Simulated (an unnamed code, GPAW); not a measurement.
# WSeS (model structure): what the settings do to the optical spectrum, part 2 of 2

Aim: to see which settings the spectrum of WSeS (model structure) depends on. The cell was made here by substitution or stacking, whether or not such a phase is known. The cell is first relaxed with the unnamed code.

GPAW 26.7.0; DFT, PBE, plane-wave PAW (GPAW data sets), scalar-relativistic, RPA, optical limit.

So far. Step 5 (Dielectric function, RPA): The most distinct maxima of the absorbance of the free sheet, E ∥ x lie at 4.07 and 10.95 eV, the highest at 4.07 eV.  Step 6 (Scissors of 2 eV): The static polarisability goes from 6.08 to 4.09 Å and the strongest peak goes from 4.05 to 6.03 eV.

### Step 8. Tetrahedron sum

Another way to do the sum over the zone.

The input, df.py:

```python
from gpaw.response.df import DielectricFunction

df = DielectricFunction('full.gpw', frequencies={'type': 'nonlinear', 'domega0': 0.03, 'omega2': 8},
                        ecut=30,
                        eta=0.2,
                        nbands=46,
                        truncation='2D',
                        integrationmode='tetrahedron integration',
                        txt='df.txt')
for direction in ['x']:
    df.get_polarizability(xc='RPA', direction=direction, filename=f'df_{direction}.csv')
```

The run is started by

```sh
$ OMP_NUM_THREADS=1 python df.py
```

Numbers of over 12 decimals in the logs are rounded to 6 here.

What it wrote:

```text
Using integrator: TetrahedronIntegrator
NonLinearFrequencyDescriptor(from 0.000 to 97.120 eV, 538 points)
Nonperiodic BCs:  [False False  True]
Using integrator: TetrahedronIntegrator
NonLinearFrequencyDescriptor(from 0.000 to 97.120 eV, 538 points)
Nonperiodic BCs:  [False False  True]

Calculating chi0 body with:
    Ground state adapter containing:
    Number of spins: 1
    Number of kpoints: 576
    Number of irreducible kpoints: 61
    Number of completely occupied states: 13
    Number of partially occupied states: 13

    Linear response parametrization:
[...]
61 groups of equivalent kpoints. 89.409722% reduction.

Calculating chi0 optical extensions with:
    Ground state adapter containing:
    Number of spins: 1
    Number of kpoints: 576
    Number of irreducible kpoints: 61
    Number of completely occupied states: 13
    Number of partially occupied states: 13

    Linear response parametrization:
    Number of frequency points: 538
    Planewave cutoff: 30.0
    Number of bands: 46
    Number of planewaves: 83
    Broadening (eta): 0.2
Integrating chi0 head and wings.

Symmetries of q_c:
    Direct symmetries (Uq -> q): 6
    Indirect symmetries (TUq -> q): 6
In total 12 allowed symmetries.

61 groups of equivalent kpoints. 89.409722% reduction.
```

Numbers from this step:

| Quantity | Value |
| --- | --- |
| static polarisability along x | 5.873 Å |
| strongest absorbance peak | 4.022 eV |
| peak absorbance | 16.17 % |

The tetrahedron sum gives smoother curves; where it departs from the point sum, at least one of the two isn't converged on this mesh.

The runs together. Table of absorbance of the free sheet by photon energy; read off at these points:

```csv
photon energy (eV),base run (%),tetrahedron sum (%)
0.00,0,0
0.50,0.0357,0.0304
1.00,0.185,0.148
1.50,0.841,0.514
2.00,3.20,2.47
2.50,7.88,7.83
3.00,13.8,13.8
3.50,14.5,14.9
4.00,16.1,16.1
4.07,16.2,16.1
4.50,14.8,14.9
5.00,12.8,13.2
5.50,13.6,13.4
6.00,13.3,13.2
6.50,14.0,13.8
7.00,13.2,13.3
7.50,9.44,9.36
8.00,9.47,9.25
8.50,8.82,8.69
9.00,8.75,8.72
9.50,9.41,9.48
10.00,9.60,9.51
10.50,10.2,10.2
11.00,10.9,11.1
11.50,9.94,10.00
12.00,9.19,9.41
12.50,8.60,8.89
13.00,8.41,8.53
13.50,7.24,7.33
14.00,6.77,6.61
14.50,6.92,6.80
15.00,6.09,6.06
15.50,5.75,5.76
16.00,5.50,5.50
16.50,4.85,4.89
17.00,4.38,4.27
```

The static polarisability goes from 6.08 to 5.87 Å and the strongest peak goes from 4.05 to 4.02 eV.

### Step 9. Fewer bands

Transitions reach only as high as the empty bands summed, and the bands left out also lower the static response.

Edit df.py of step 8 so:

```diff
@@ -5,5 +5,4 @@
                         eta=0.2,
-                        nbands=46,
+                        nbands=24,
                         truncation='2D',
-                        integrationmode='tetrahedron integration',
                         txt='df.txt')
```

The run is started by

```sh
$ OMP_NUM_THREADS=1 python df.py
```

What it wrote:

```text
Using integrator: PointIntegrator
NonLinearFrequencyDescriptor(from 0.000 to 85.358 eV, 526 points)
Nonperiodic BCs:  [False False  True]
Using integrator: PointIntegrator
NonLinearFrequencyDescriptor(from 0.000 to 85.358 eV, 526 points)
Nonperiodic BCs:  [False False  True]

Calculating chi0 body with:
    Ground state adapter containing:
    Number of spins: 1
    Number of kpoints: 576
    Number of irreducible kpoints: 61
    Number of completely occupied states: 13
    Number of partially occupied states: 13

    Linear response parametrization:
    q_c: [0.0, 0.0, 0.0]
[...]
Calculating chi0 optical extensions with:
    Ground state adapter containing:
    Number of spins: 1
    Number of kpoints: 576
    Number of irreducible kpoints: 61
    Number of completely occupied states: 13
    Number of partially occupied states: 13

    Linear response parametrization:
    Number of frequency points: 526
    Planewave cutoff: 30.0
    Number of bands: 24
    Number of planewaves: 83
    Broadening (eta): 0.2
Integrating chi0 head and wings.

Symmetries of q_c:
    Direct symmetries (Uq -> q): 6
    Indirect symmetries (TUq -> q): 6
In total 12 allowed symmetries.

61 groups of equivalent kpoints. 89.409722% reduction.

Integral kind: spectral function wings
```

Read-outs, printed or worked out from the files:

| Property | Result |
| --- | --- |
| static polarisability along x | 5.921 Å |
| strongest absorbance peak | 4.049 eV |
| peak absorbance | 16.18 % |

The runs together. The absorbance of the free sheet by photon energy; read off at these points:

```csv
photon energy (eV),base run (%),fewer bands (%)
0.00,0,0
0.50,0.0357,0.0354
1.00,0.185,0.183
1.50,0.841,0.829
2.00,3.20,3.15
2.50,7.88,7.78
3.00,13.8,13.8
3.50,14.5,14.5
4.00,16.1,16.1
4.07,16.2,16.2
4.50,14.8,14.8
5.00,12.8,12.8
5.50,13.6,13.6
6.00,13.3,-
6.50,14.0,-
7.00,13.2,-
7.50,9.44,-
8.00,9.47,-
8.50,8.82,-
9.00,8.75,-
9.50,9.41,-
10.00,9.60,-
10.50,10.2,-
11.00,10.9,-
11.50,9.94,-
12.00,9.19,-
12.50,8.60,-
13.00,8.41,-
13.50,7.24,-
14.00,6.77,-
14.50,6.92,-
15.00,6.09,-
15.50,5.75,-
16.00,5.50,-
16.50,4.85,-
17.00,4.38,-
```

The static polarisability goes from 6.08 to 5.92 Å and the strongest peak stays at 4.05 eV.

### Step 10. Runs side by side

Missteps, static runs and runs along another axis are left out of this table.

Results by setting:

```csv
no.,run,static polarisability along x (Å)
1,"dielectric function, RPA",6.085
2,scissors of 2 eV,4.088
3,tetrahedron sum,5.873
4,fewer bands,5.921
```

### Step 11. Results

```yaml
static_polarisability_along_x: 6.08 Å
strongest_absorbance_peak: 4.05 eV
peak_absorbance: 16.2 %
```

**Reading.** The static polarisability moves most in “scissors of 2 eV” (-33 %), “tetrahedron sum” (-3 %) and “fewer bands” (-3 %). In the base run the highest peak of the absorbance is 16.2 % of normally incident light, at 4.05 eV (E ∥ x, up to 17 eV). Across the runs of step 10 the static polarisability along x runs from 4.09 Å (scissors of 2 eV) to 6.08 Å (dielectric function, RPA). Excitons and phonon-assisted transitions are missing; PBE gaps are as a rule too small, which pulls the onset down and the polarisability up. Spin-orbit coupling is left out although heavy atoms are present. The sum runs over mesh points, so small or evenly spaced maxima can still be ripples of the mesh. The curves end at 17 eV, about where the summed bands run out. GPAW gives the polarisability directly, with the Coulomb interaction cut off across the sheet. In this version of GPAW the matrix elements of the optical limit are incomplete, which can lower ε − 1 by up to a tenth where first-row anions or d states rule, and shift it by more in d metals.

[Machine, clock and banner lines and Python warnings are left out of the logs.]

[Logs are printed without paths, hosts, clocks, repeated set-up lines and the standing remarks that a program may print on its own settings, such as how far it seeks lower states.]

[Hosts, paths, dates, database ids (printed as entryN), source tags and the programs' standing remarks are cut or masked in the printed files.]
